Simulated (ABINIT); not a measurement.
**Diamond (Fd-3m, 2 atoms a cell): G0W0 in ABINIT against the k mesh**

How does the gap of Diamond (Fd-3m, 2 atoms a cell) converge in the k mesh?

Method: PBE and many-body steps on it, plane waves, in ABINIT 10.8.3.

Most raw output is cut from this account.

**1. The structure**

Symmetry: Fd-3m, No. 227, cubic system. The conventional cell has a = 3.567 Å, b = 3.567 Å, c = 3.567 Å, α = 90.00°, β = 90.00°, γ = 90.00°. Nearest to C lie 4 C at 1.54 Å.

The cell and positions come from the Crystallography Open Database and are kept as given unless a step says otherwise.

**2. Empty states on the mesh, 8×8×8 mesh, 218 bands**

This step: ABINIT 10.8.3; DFT, PBE, plane waves, norm-conserving pseudopotentials.

The sums over transitions need many empty states on a uniform mesh; this step solves for them.

The input, run.abi:

```
acell 3*1.0 Angstrom
rprim 
  -0.000000000000 1.783370000000 1.783370000000
  1.783370000000 -0.000000000000 1.783370000000
  1.783370000000 1.783370000000 0.000000000000
ntypat 1
znucl 6
natom 2
typat 1 1
xred 
  -0.000000000000 0.000000000000 0.000000000000
  0.250000000000 0.250000000000 0.250000000000
pp_dirpath "pseudos"
pseudos "C.upf"
ecut 37
ngkpt 8 8 8
nshiftk 1
shiftk 0 0 0
kptopt 1
chksymbreak 0
irdden 1
istwfk *1
nband 218
prtvol 0
optdriver 6
gwr_task "HDIAGO"
paral_kgb 0
occopt 1
indata_prefix "in"
outdata_prefix "out"
tmpdata_prefix "tmp"
```

Started as:

```sh
> OMP_NUM_THREADS=1 mpirun -n 8 abinit run.abi > log
```

Elapsed: 4.7 s, on 8 MPI ranks of Arm Neoverse V1, shared host; peak memory 0.59 GiB; 37 s of CPU time.

This step gave:

```yaml
gap: 4.190 eV
k_of_the_valence_top: 0, 0, 0
k_of_the_conduction_bottom: 0.375, 0.375, 0
least_direct_gap: 5.626 eV
k_points_computed: 29
lowest_point_of_the_top_converged_band_above_the_valence_top: 374.6723 eV
```

On this mesh the gap is 4.190 eV.

The density comes from a self-consistent run that is not shown.

**3. Empty states on the mesh, 4×4×4 mesh, 64 bands**

run.abi: that of step 2 with these lines changed.

```diff
@@ -15,3 +15,3 @@
 ecut 37
-ngkpt 8 8 8
+ngkpt 4 4 4
 nshiftk 1
@@ -22,3 +22,3 @@
 istwfk *1
-nband 218
+nband 64
 prtvol 0
```

It took 2 s on 8 MPI ranks; peak memory 0.11 GiB.

This step gave:

| Quantity | Value |
| --- | --- |
| gap | 4.490 eV |
| k of the valence top | 0, 0, 0 |
| k of the conduction bottom | 0.25, 0.25, 0 |
| least direct gap | 5.626 eV |
| k points computed | 8 |
| lowest point of the top converged band, above the valence top | 121.9261 eV |

On this mesh the gap is 4.490 eV.

**4. Empty states on the mesh, 6×6×6 mesh, 64 bands**

run.abi: that of step 3 with these lines changed.

```diff
@@ -15,3 +15,3 @@
 ecut 37
-ngkpt 4 4 4
+ngkpt 6 6 6
 nshiftk 1
```

It took 2.8 s on 8 MPI ranks; peak memory 0.11 GiB; 21 s of CPU time.

This step gave:

```
gap                                                           : 4.207 eV
k of the valence top                                          : 0, 0, 0
k of the conduction bottom                                    : 0.3333, 0.3333, 0
least direct gap                                              : 5.626 eV
k points computed                                             : 16
lowest point of the top converged band, above the valence top : 121.9261 eV
```

On this mesh the gap is 4.207 eV.

**5. Empty states on the mesh, 10×10×10 mesh, 64 bands**

run.abi: that of step 4 with these lines changed.

```diff
@@ -15,3 +15,3 @@
 ecut 37
-ngkpt 6 6 6
+ngkpt 10 10 10
 nshiftk 1
```

Wall time 5.8 s (8 MPI ranks); peak memory 0.57 GiB.

Numbers from this step:

- gap: 4.229 eV
- k of the valence top: 0, 0, 0
- k of the conduction bottom: 0.4, 0.4, 0
- least direct gap: 5.626 eV
- k points computed: 47
- lowest point of the top converged band, above the valence top: 121.9261 eV

On this mesh the gap is 4.229 eV.

**6. Empty states on the mesh, 14×14×14 mesh, 64 bands**

run.abi: that of step 5 with these lines changed.

```diff
@@ -15,3 +15,3 @@
 ecut 37
-ngkpt 10 10 10
+ngkpt 14 14 14
 nshiftk 1
```

Wall time 12 s (8 MPI ranks); peak memory 0.57 GiB.

Numbers from this step:

```
gap                                                           : 4.186 eV
k of the valence top                                          : 0, 0, 0
k of the conduction bottom                                    : 0.3571, 0.3571, 0
least direct gap                                              : 5.626 eV
k points computed                                             : 104
lowest point of the top converged band, above the valence top : 121.9261 eV
```

On this mesh the gap is 4.186 eV.

**7. Screening, 4×4×4 mesh, 56 bands, screening to 261.2 eV**

The RPA dielectric matrix is built and inverted for each q.

This step: RPA screening on PBE, plane waves, norm-conserving pseudopotentials.

run.abi: that of step 6 with these lines changed.

```diff
@@ -15,3 +15,3 @@
 ecut 37
-ngkpt 14 14 14
+ngkpt 4 4 4
 nshiftk 1
@@ -20,10 +20,11 @@
 chksymbreak 0
-irdden 1
 istwfk *1
-nband 64
-prtvol 0
-optdriver 6
-gwr_task "HDIAGO"
-paral_kgb 0
 occopt 1
+irdwfk 1
+optdriver 3
+nband 56
+ecuteps 9.6
+inclvkb 2
+awtr 1
+symchi 1
 indata_prefix "in"
```

It took 1.9 s on 8 MPI ranks; peak memory 0.08 GiB; 14 s of CPU time.

Numbers from this step:

* ε∞ with local fields, on this mesh, along the program's q direction: 6.887
* the same without local fields: 7.421
* plasma frequency: 31.18 eV
* plane waves in the screening matrix: 113

Local fields lower ε∞ by 7 %. On a Γ-centred mesh this coarse the value itself is usually too large, while a short band sum pulls it down.

**8. 4×4×4**

This step: G0W0 on PBE, plane waves, norm-conserving pseudopotentials.

run.abi: that of step 7 with these lines changed.

```diff
@@ -23,8 +23,17 @@
 irdwfk 1
-optdriver 3
+optdriver 4
 nband 56
+gwcalctyp 0
+ecutsigx 37
+symsigma 1
+nkptgw 2
+kptgw 
+  0.0000000000 0.0000000000 0.0000000000
+  0.2500000000 0.2500000000 0.0000000000
+bdgw 
+  2 7
+  3 6
 ecuteps 9.6
-inclvkb 2
-awtr 1
-symchi 1
+irdscr 1
+ppmodel 1
 indata_prefix "in"
```

The job ended after 2 s (8 MPI ranks; peak memory 0.1 GiB).

This step gave:

| Property | Result |
| --- | --- |
| G0W0 gap on the points computed | 5.870 eV |
| starting gap on the mesh | 4.490 eV |
| k of the valence top | 0, 0, 0 |
| k of the conduction bottom | 0.25, 0.25, 0 |
| Z at the valence top | 0.829 |
| Z at the conduction bottom | 0.837 |
| least direct G0W0 gap on the computed points | 7.363 eV |

**9. Screening, 6×6×6 mesh, 56 bands, screening to 261.2 eV**

This step: RPA screening on PBE, plane waves, norm-conserving pseudopotentials.

run.abi: that of step 8 with these lines changed.

```diff
@@ -15,3 +15,3 @@
 ecut 37
-ngkpt 4 4 4
+ngkpt 6 6 6
 nshiftk 1
@@ -23,17 +23,8 @@
 irdwfk 1
-optdriver 4
+optdriver 3
 nband 56
-gwcalctyp 0
-ecutsigx 37
-symsigma 1
-nkptgw 2
-kptgw 
-  0.0000000000 0.0000000000 0.0000000000
-  0.2500000000 0.2500000000 0.0000000000
-bdgw 
-  2 7
-  3 6
 ecuteps 9.6
-irdscr 1
-ppmodel 1
+inclvkb 2
+awtr 1
+symchi 1
 indata_prefix "in"
```

Wall time 5.7 s (8 MPI ranks); peak memory 0.71 GiB; 45 s of CPU time.

This step gave:

```yaml
eps_infinity_with_local_fields_on_this_mesh_along_the_program_s_q_direction: 5.735
the_same_without_local_fields: 6.186
plasma_frequency: 31.18 eV
plane_waves_in_the_screening_matrix: 113
```

**10. 6×6×6**

The self-energy is evaluated for the states that the input lists, and the levels follow from it, in one-shot runs by the linearised quasiparticle equation.

This step: G0W0 on PBE, plane waves, norm-conserving pseudopotentials.

run.abi: that of step 9 with these lines changed.

```diff
@@ -23,8 +23,17 @@
 irdwfk 1
-optdriver 3
+optdriver 4
 nband 56
+gwcalctyp 0
+ecutsigx 37
+symsigma 1
+nkptgw 2
+kptgw 
+  0.0000000000 0.0000000000 0.0000000000
+  0.3333333333 0.3333333333 0.0000000000
+bdgw 
+  2 7
+  3 6
 ecuteps 9.6
-inclvkb 2
-awtr 1
-symchi 1
+irdscr 1
+ppmodel 1
 indata_prefix "in"
```

It took 2.9 s on 8 MPI ranks; peak memory 0.13 GiB; 22 s of CPU time.

Numbers from this step:

| Property | Result |
| --- | --- |
| G0W0 gap on the points computed | 5.523 eV |
| starting gap on the mesh | 4.207 eV |
| k of the valence top | 0, 0, 0 |
| k of the conduction bottom | 0.3333, 0.3333, 0 |
| Z at the valence top | 0.831 |
| Z at the conduction bottom | 0.84 |
| least direct G0W0 gap on the computed points | 7.407 eV |

The gap on the mesh goes from 4.21 eV to 5.52 eV, a correction of +1.32 eV.

**11. Screening, 8×8×8 mesh, 56 bands, screening to 261.2 eV**

This step: RPA screening on PBE, plane waves, norm-conserving pseudopotentials.

run.abi: that of step 10 with these lines changed.

```diff
@@ -15,3 +15,3 @@
 ecut 37
-ngkpt 6 6 6
+ngkpt 8 8 8
 nshiftk 1
@@ -23,17 +23,8 @@
 irdwfk 1
-optdriver 4
+optdriver 3
 nband 56
-gwcalctyp 0
-ecutsigx 37
-symsigma 1
-nkptgw 2
-kptgw 
-  0.0000000000 0.0000000000 0.0000000000
-  0.3333333333 0.3333333333 0.0000000000
-bdgw 
-  2 7
-  3 6
 ecuteps 9.6
-irdscr 1
-ppmodel 1
+inclvkb 2
+awtr 1
+symchi 1
 indata_prefix "in"
```

Elapsed: 22 s, on 8 MPI ranks; peak memory 1 GiB; 2.9 min of CPU time.

Numbers from this step:

| Property | Result |
| --- | --- |
| ε∞ with local fields, on this mesh, along the program's q direction | 5.510 |
| the same without local fields | 5.948 |
| plasma frequency | 31.18 eV |
| plane waves in the screening matrix | 113 |

**12. 8×8×8**

This step: G0W0 on PBE, plane waves, norm-conserving pseudopotentials.

run.abi: that of step 11 with these lines changed.

```diff
@@ -23,8 +23,17 @@
 irdwfk 1
-optdriver 3
+optdriver 4
 nband 56
+gwcalctyp 0
+ecutsigx 37
+symsigma 1
+nkptgw 2
+kptgw 
+  0.0000000000 0.0000000000 0.0000000000
+  0.3750000000 0.3750000000 0.0000000000
+bdgw 
+  2 7
+  3 6
 ecuteps 9.6
-inclvkb 2
-awtr 1
-symchi 1
+irdscr 1
+ppmodel 1
 indata_prefix "in"
```

The job ended after 4.5 s (8 MPI ranks; peak memory 1 GiB; 35 s of CPU time).

This step gave:

- G0W0 gap on the points computed: 5.467 eV
- starting gap on the mesh: 4.190 eV
- k of the valence top: 0, 0, 0
- k of the conduction bottom: 0.375, 0.375, 0
- least direct G0W0 gap on the computed points: 7.408 eV

Against the run before, the gap moves by −0.056 eV.

**13. Screening, 10×10×10 mesh, 56 bands, screening to 261.2 eV**

This step: RPA screening on PBE, plane waves, norm-conserving pseudopotentials.

run.abi: that of step 12 with these lines changed.

```diff
@@ -15,3 +15,3 @@
 ecut 37
-ngkpt 8 8 8
+ngkpt 10 10 10
 nshiftk 1
@@ -23,17 +23,8 @@
 irdwfk 1
-optdriver 4
+optdriver 3
 nband 56
-gwcalctyp 0
-ecutsigx 37
-symsigma 1
-nkptgw 2
-kptgw 
-  0.0000000000 0.0000000000 0.0000000000
-  0.3750000000 0.3750000000 0.0000000000
-bdgw 
-  2 7
-  3 6
 ecuteps 9.6
-irdscr 1
-ppmodel 1
+inclvkb 2
+awtr 1
+symchi 1
 indata_prefix "in"
```

Wall time 74 s (8 MPI ranks); peak memory 1.5 GiB.

This step gave:

* ε∞ with local fields, on this mesh, along the program's q direction: 5.466
* the same without local fields: 5.903
* plasma frequency: 31.18 eV
* plane waves in the screening matrix: 113

**14. 10×10×10**

This step: G0W0 on PBE, plane waves, norm-conserving pseudopotentials.

run.abi: that of step 13 with these lines changed.

```diff
@@ -23,8 +23,17 @@
 irdwfk 1
-optdriver 3
+optdriver 4
 nband 56
+gwcalctyp 0
+ecutsigx 37
+symsigma 1
+nkptgw 2
+kptgw 
+  0.0000000000 0.0000000000 0.0000000000
+  0.4000000000 0.4000000000 0.0000000000
+bdgw 
+  2 7
+  3 6
 ecuteps 9.6
-inclvkb 2
-awtr 1
-symchi 1
+irdscr 1
+ppmodel 1
 indata_prefix "in"
```

Elapsed: 7.5 s, on 8 MPI ranks; peak memory 1.4 GiB.

This step gave:

```yaml
g0w0_gap_on_the_points_computed: 5.483 eV
starting_gap_on_the_mesh: 4.229 eV
k_of_the_valence_top: 0, 0, 0
k_of_the_conduction_bottom: 0.4, 0.4, 0
least_direct_g0w0_gap_on_the_computed_points: 7.403 eV
```

Against the run before, the gap moves by +0.016 eV.

**15. Screening, 14×14×14 mesh, 56 bands, screening to 261.2 eV**

This step: RPA screening on PBE, plane waves, norm-conserving pseudopotentials.

run.abi: that of step 14 with these lines changed.

```diff
@@ -15,3 +15,3 @@
 ecut 37
-ngkpt 10 10 10
+ngkpt 14 14 14
 nshiftk 1
@@ -23,17 +23,8 @@
 irdwfk 1
-optdriver 4
+optdriver 3
 nband 56
-gwcalctyp 0
-ecutsigx 37
-symsigma 1
-nkptgw 2
-kptgw 
-  0.0000000000 0.0000000000 0.0000000000
-  0.4000000000 0.4000000000 0.0000000000
-bdgw 
-  2 7
-  3 6
 ecuteps 9.6
-irdscr 1
-ppmodel 1
+inclvkb 2
+awtr 1
+symchi 1
 indata_prefix "in"
```

Run time: 8.4 min. Hardware: 8 MPI ranks; peak memory 3.5 GiB; 68 min of CPU time.

This step gave:

```yaml
eps_infinity_with_local_fields_on_this_mesh_along_the_program_s_q_direction: 5.456
the_same_without_local_fields: 5.893
plasma_frequency: 31.18 eV
plane_waves_in_the_screening_matrix: 113
```

**16. 14×14×14**

This step: G0W0 on PBE, plane waves, norm-conserving pseudopotentials.

run.abi: that of step 15 with these lines changed.

```diff
@@ -23,8 +23,17 @@
 irdwfk 1
-optdriver 3
+optdriver 4
 nband 56
+gwcalctyp 0
+ecutsigx 37
+symsigma 1
+nkptgw 2
+kptgw 
+  0.0000000000 0.0000000000 0.0000000000
+  0.3571428571 0.3571428571 0.0000000000
+bdgw 
+  2 7
+  3 6
 ecuteps 9.6
-inclvkb 2
-awtr 1
-symchi 1
+irdscr 1
+ppmodel 1
 indata_prefix "in"
```

Elapsed: 19 s, on 8 MPI ranks; peak memory 2.6 GiB; 2.5 min of CPU time.

This step gave:

```
G0W0 gap on the points computed              : 5.475 eV
starting gap on the mesh                     : 4.186 eV
k of the valence top                         : 0, 0, 0
k of the conduction bottom                   : 0.3571, 0.3571, 0
least direct G0W0 gap on the computed points : 7.400 eV
```

Against the run before, the gap moves by −0.008 eV.

**17. The runs together**

Times are wall times on 8 MPI ranks of Arm Neoverse V1, shared host, good to a factor of about two. A run's time includes the screening step that it read.

```tsv
run	mesh	bands	screening cutoff (eV)	DFT gap (eV)	gap on the mesh (eV)	direct (eV)	ε∞ used	time
4×4×4	4×4×4	56	261.2	4.490	5.870	7.363	6.89	3.9 s
6×6×6	6×6×6	56	261.2	4.207	5.523	7.407	5.74	8.6 s
8×8×8	8×8×8	56	261.2	4.190	5.467	7.408	5.51	26 s
10×10×10	10×10×10	56	261.2	4.229	5.483	7.403	5.47	82 s
14×14×14	14×14×14	56	261.2	4.186	5.475	7.400	5.46	8.8 min
```

**18. What came out**

```json
{
 "4×4×4": "5.870 eV",
 "6×6×6": "5.523 eV",
 "8×8×8": "5.467 eV",
 "10×10×10": "5.483 eV",
 "14×14×14": "5.475 eV",
 "known limits": "not at the basis limit; coarse k mesh"
}
```

**Reading.** The setting moved: k mesh. From 4×4×4 to 14×14×14 the gap moves by −0.39 eV, for 136 times the time. It holds to 0.03 eV from 8×8×8 on. Bands and screening cutoff are coupled, so a series along one setting does not show full convergence. Bands and cutoff are finite, so the gap is not at the basis limit. The miss can reach some tenths of an eV and take either sign; the mesh is an error of its own. In the G0W0 runs levels were corrected at 2 k points alone, so a gap called «on the mesh» is the least over those, and an edge elsewhere would be missed. The 4×4×4 mesh is coarse for this cell, which bears on the long-range parts of exchange and screening.

[Paths, hosts, dates, memory and timing lines, banners, echoed tables and standing remarks are left out of the program output.]

[Logs are printed without paths, hosts, clocks, repeated set-up lines and the standing remarks that a program may print on its own settings, such as how far it seeks lower states.]

[Runs of the session that timed out or met a known fault of the program may be left out.]

[Hosts, paths, dates, database ids (printed as entryN), source tags and the programs' standing remarks are cut or masked in the printed files.]

[G0W0 gaps are taken among the corrected bands and points alone; a level outside them can change the order at an edge.]

[Where the unnamed code stands beside ABINIT at settings called matched, ABINIT's density can come from a denser mesh and the files from another edition; pairs whose starting gaps differed by over 0.03 eV were left out, so agreement reads better than it is.]
